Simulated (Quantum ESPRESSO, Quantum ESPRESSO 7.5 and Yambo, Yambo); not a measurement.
## A GW chain in Yambo: CsI (Pm-3m)

Aim: the G0W0 gap of CsI (Pm-3m) on PBE with spin-orbit coupling, step by step.

Method: PBE and many-body steps on it, plane waves, in Quantum ESPRESSO 7.5 and Yambo 5.3.0.

Most raw output is cut from this account.

### Step 1. Starting point

The structure is cubic, space group Pm-3m (No. 221). The conventional cell has a = 4.567 Å, b = 4.567 Å, c = 4.567 Å, α = 90.00°, β = 90.00°, γ = 90.00°. Nearest to Cs lie 8 I at 3.95 Å. I has 8 Cs at 3.95 Å nearest. Farther neighbours and most contacts between anions are not listed.

The cell and positions come from the Crystallography Open Database and are kept as given unless a step says otherwise.

### Step 2. Ground state

This step: Quantum ESPRESSO 7.5; DFT, PBE with spin-orbit coupling, plane waves, norm-conserving pseudopotentials.

The ground-state density comes first.

Contents of pw.in:

```
&control
  calculation = 'scf'
  prefix = 'x'
  outdir = 'o'
  pseudo_dir = 'pseudo'
/
&system
  ibrav = 0
  nat = 2
  ntyp = 2
  ecutwfc = 76.0
  nbnd = 36
  force_symmorphic = .true.
  noncolin = .true.
  lspinorb = .true.
/
&electrons
  conv_thr = 1e-10
  electron_maxstep = 80
  mixing_beta = 0.5
/
ATOMIC_SPECIES
  Cs 132.91 Cs.upf
  I 126.9 I.upf
CELL_PARAMETERS angstrom
  4.5667000000 0.0000000000 0.0000000000
  0.0000000000 4.5667000000 0.0000000000
  0.0000000000 0.0000000000 4.5667000000
ATOMIC_POSITIONS crystal
  Cs 0.0000000000 0.0000000000 0.0000000000
  I 0.5000000000 0.5000000000 0.5000000000
K_POINTS automatic
  4 4 4 0 0 0
```

Launch:

```console
$ OMP_NUM_THREADS=1 mpirun -n 8 pw.x -nk 8 -in pw.in > pw.out
```

Wall time 23 s (8 MPI ranks of Arm Neoverse V1, shared host); peak memory 1.2 GiB.

This step gave:

| Quantity | Value |
| --- | --- |
| total energy | -4019.8050 eV |
| gap | 3.640 eV |
| k of the valence top | 0, 0, 0 |
| k of the conduction bottom | 0, 0, 0 |
| least direct gap | 3.640 eV |

The gap is direct, at Γ.

### Step 3. Bands along the symmetry lines

The cheap functional maps the bands first; the places of the edges decide which points the dearer methods must see.

Contents of pw.in:

```
&control
  calculation = 'bands'
  prefix = 'x'
  outdir = 'o'
  pseudo_dir = 'pseudo'
/
&system
  ibrav = 0
  nat = 2
  ntyp = 2
  ecutwfc = 76.0
  nbnd = 38
  force_symmorphic = .true.
  noncolin = .true.
  lspinorb = .true.
/
&electrons
  conv_thr = 1e-9
  electron_maxstep = 80
  diago_full_acc = .true.
  diago_thr_init = 5e-6
/
ATOMIC_SPECIES
  Cs 132.91 Cs.upf
  I 126.9 I.upf
CELL_PARAMETERS angstrom
  4.5667000000 0.0000000000 0.0000000000
  0.0000000000 4.5667000000 0.0000000000
  0.0000000000 0.0000000000 4.5667000000
ATOMIC_POSITIONS crystal
  Cs 0.0000000000 0.0000000000 0.0000000000
  I 0.5000000000 0.5000000000 0.5000000000
K_POINTS crystal
  50
  0.00000000 0.00000000 0.00000000 1
  0.00000000 0.06250000 0.00000000 1
  0.00000000 0.12500000 0.00000000 1
  0.00000000 0.18750000 0.00000000 1
  0.00000000 0.25000000 0.00000000 1
  0.00000000 0.31250000 0.00000000 1
  0.00000000 0.37500000 0.00000000 1
  0.00000000 0.43750000 0.00000000 1
  0.00000000 0.50000000 0.00000000 1
  0.06250000 0.50000000 0.00000000 1
  0.12500000 0.50000000 0.00000000 1
  0.18750000 0.50000000 0.00000000 1
  0.25000000 0.50000000 0.00000000 1
  0.31250000 0.50000000 0.00000000 1
  0.37500000 0.50000000 0.00000000 1
  0.43750000 0.50000000 0.00000000 1
  0.50000000 0.50000000 0.00000000 1
  0.43750000 0.43750000 0.00000000 1
  0.37500000 0.37500000 0.00000000 1
  0.31250000 0.31250000 0.00000000 1
  0.25000000 0.25000000 0.00000000 1
  0.18750000 0.18750000 0.00000000 1
  0.12500000 0.12500000 0.00000000 1
  0.06250000 0.06250000 0.00000000 1
  0.00000000 0.00000000 0.00000000 1
  0.06250000 0.06250000 0.06250000 1
  0.12500000 0.12500000 0.12500000 1
  0.18750000 0.18750000 0.18750000 1
  0.25000000 0.25000000 0.25000000 1
  0.31250000 0.31250000 0.31250000 1
  0.37500000 0.37500000 0.37500000 1
  0.43750000 0.43750000 0.43750000 1
  0.50000000 0.50000000 0.50000000 1
  0.43750000 0.50000000 0.43750000 1
  0.37500000 0.50000000 0.37500000 1
  0.31250000 0.50000000 0.31250000 1
  0.25000000 0.50000000 0.25000000 1
  0.18750000 0.50000000 0.18750000 1
  0.12500000 0.50000000 0.12500000 1
  0.06250000 0.50000000 0.06250000 1
  0.00000000 0.50000000 0.00000000 1
  0.50000000 0.50000000 0.50000000 1
  0.50000000 0.50000000 0.43750000 1
  0.50000000 0.50000000 0.37500000 1
  0.50000000 0.50000000 0.31250000 1
  0.50000000 0.50000000 0.25000000 1
  0.50000000 0.50000000 0.18750000 1
  0.50000000 0.50000000 0.12500000 1
  0.50000000 0.50000000 0.06250000 1
  0.50000000 0.50000000 0.00000000 1
```

Run time: 25 s. Hardware: 8 MPI ranks; peak memory 1 GiB; 3.3 min of CPU time.

This step gave:

| Item | Value |
| --- | --- |
| gap | 3.639 eV |
| k of the valence top | 0, 0, 0 |
| k of the conduction bottom | 0, 0, 0 |
| least direct gap | 3.639 eV |

The gap is 3.639 eV, as in the run before at this level.

The electronic bands at the labelled points (eV, zero at the top of the highest filled band):

```csv
point,band 23,band 24,band 25,band 26,band 27,band 28,band 29,band 30
Γ,0.00,0.00,0.00,0.00,3.64,3.64,3.95,3.95
halfway,-0.51,-0.51,-0.09,-0.09,4.31,4.31,4.75,4.75
X,-0.71,-0.71,-0.18,-0.18,4.97,4.97,6.24,6.24
halfway,-0.83,-0.83,-0.22,-0.22,4.71,4.71,5.28,5.28
M,-0.89,-0.89,-0.12,-0.12,4.01,4.01,4.69,4.69
halfway,-0.72,-0.72,-0.21,-0.21,4.78,4.78,4.99,4.99
Γ,0.00,0.00,0.00,0.00,3.64,3.64,3.95,3.95
halfway,-0.72,-0.72,-0.65,-0.65,5.68,5.68,5.78,5.78
R,-1.31,-1.31,-1.31,-1.31,6.63,6.63,7.08,7.08
halfway,-0.98,-0.98,-0.57,-0.57,5.26,5.26,5.59,5.59
X,-0.71,-0.71,-0.18,-0.18,4.97,4.97,6.24,6.24
jump to R,-1.31,-1.31,-1.31,-1.31,6.63,6.63,7.08,7.08
halfway,-1.11,-1.11,-0.82,-0.82,5.11,5.11,6.11,6.11
M,-0.89,-0.89,-0.12,-0.12,4.01,4.01,4.69,4.69
```

### Step 4. Empty states on the mesh, 4×4×4 mesh, 114 bands

The sums over transitions need many empty states on a uniform mesh; this step solves for them.

Contents of pw.in:

```
&control
  calculation = 'nscf'
  prefix = 'x'
  outdir = 'o'
  pseudo_dir = 'pseudo'
/
&system
  ibrav = 0
  nat = 2
  ntyp = 2
  ecutwfc = 76.0
  nbnd = 114
  force_symmorphic = .true.
  noncolin = .true.
  lspinorb = .true.
/
&electrons
  conv_thr = 1e-9
  electron_maxstep = 80
  diago_full_acc = .true.
  diago_thr_init = 5e-6
/
ATOMIC_SPECIES
  Cs 132.91 Cs.upf
  I 126.9 I.upf
CELL_PARAMETERS angstrom
  4.5667000000 0.0000000000 0.0000000000
  0.0000000000 4.5667000000 0.0000000000
  0.0000000000 0.0000000000 4.5667000000
ATOMIC_POSITIONS crystal
  Cs 0.0000000000 0.0000000000 0.0000000000
  I 0.5000000000 0.5000000000 0.5000000000
K_POINTS automatic
  4 4 4 0 0 0
```

Launch:

```console
$ OMP_NUM_THREADS=1 mpirun -n 8 pw.x -nk 4 -in pw.in > pw.out
```

The job ended after 35 s (8 MPI ranks; peak memory 1 GiB; 4.7 min of CPU time).

Numbers from this step:

```yaml
gap: 3.640 eV
k_of_the_valence_top: 0, 0, 0
k_of_the_conduction_bottom: 0, 0, 0
least_direct_gap: 3.640 eV
k_points_computed: 10
lowest_point_of_the_top_converged_band_above_the_valence_top: 28.35 eV
```

On this mesh the gap is 3.640 eV.

### Step 5. Conversion and set-up

This step: Yambo 5.3.0; conversion and set-up on PBE with spin-orbit coupling, plane waves, norm-conserving pseudopotentials.

The states are converted to the many-body program's format and the q mesh is built.

Launch:

```console
$ (cd o/x.save; p2y > p2y.log; mv SAVE ../..); yambo > setup.log
```

### Step 6. Screening and self-energy, 4×4×4 mesh, 114 bands, screening to 68 eV

Now the one-shot GW correction: screening in the RPA, then the self-energy of the levels asked for.

This step: G0W0 on PBE with spin-orbit coupling, plane waves, norm-conserving pseudopotentials.

Contents of gw1.in:

```
HF_and_locXC
gw0
dyson
ppa
em1d
rim_cut
RandQpts= 1000000
RandGvec= 1 RL
EXXRLvcs= 76 Ry
VXCRLvcs= 304 Ry
Chimod= "HARTREE"
% BndsRnXp
 1 | 114 |
%
NGsBlkXp= 5 Ry
% LongDrXp
 1 | 1 | 1 |
%
% GbndRnge
 1 | 114 |
%
DysSolver= "n"
ExtendOut
PPAPntXp= 27.21138 eV
% QPkrange
 1 | 10 | 21 | 32 |
%
```

Launch:

```console
$ OMP_NUM_THREADS=1 mpirun -n 8 yambo -F gw1.in -J gw1 -C gw1 > gw1.log
```

Numbers from this step:

```
G0W0 gap on the mesh                         : 5.751 eV
starting gap on the mesh                     : 3.640 eV
k of the valence top                         : 0, 0, 0
k of the conduction bottom                   : 0, 0, 0
least direct G0W0 gap on the computed points : 5.751 eV
Z at the valence top                         : 0.8217
Z at the conduction bottom                   : 0.8578
```

The gap on the mesh goes from 3.64 eV to 5.75 eV, a correction of +2.11 eV.

Limits: finite bands, cutoff and mesh. v1 is the top filled band, c1 the lowest empty one. Levels before and after the correction, in eV, zero at the valence-band top of each column:

```csv
,conduction bottom,valence top
Kohn-Sham,3.64,0.00
G0W0,5.75,0.00
```

```
             level  energy (eV)
Kohn-Sham  Γ v6-v5       -1.059
Kohn-Sham  Γ v4-v1        0.000
Kohn-Sham  Γ c1-c2        3.640
Kohn-Sham  Γ c3-c6        3.946
     G0W0  Γ v6-v5       -1.139
     G0W0  Γ v4-v1        0.000
     G0W0  Γ c1-c2        5.751
     G0W0  Γ c3-c6        6.236
```

### Step 7. Where the time went

Times are wall times on the hardware named with each run, good to a factor of about two.

```csv
step,time,memory (GiB)
ground state,23 s,1.2
bands along the symmetry lines,25 s,1
empty states on the mesh,35 s,1.0
```

### Step 8. Results

```
PBE gap              : 3.64 eV, direct
G0W0 gap on the mesh : 5.75 eV
GW settings          : 4×4×4 mesh, 114 bands, screening to 68 eV, Godby-Needs plasmon pole
known limits         : not at the basis limit
```

**Reading.** G0W0 moves the gap on the mesh from 3.64 eV to 5.75 eV (+2.11 eV), with Z of 0.82 and 0.86 at the edges. The dearest step here is «screening and self-energy». Bands and cutoff are finite, so the gap is not at the basis limit. The miss can reach some tenths of an eV and take either sign; the mesh is an error of its own.

[Paths, hosts, dates, memory and timing lines, banners, echoed tables and standing remarks are left out of the program output.]

[Logs are printed without paths, hosts, clocks, repeated set-up lines and the standing remarks that a program may print on its own settings, such as how far it seeks lower states.]

[Runs of the session that timed out or met a known fault of the program may be left out.]

[Hosts, paths, dates, database ids (printed as entryN), source tags and the programs' standing remarks are cut or masked in the printed files.]
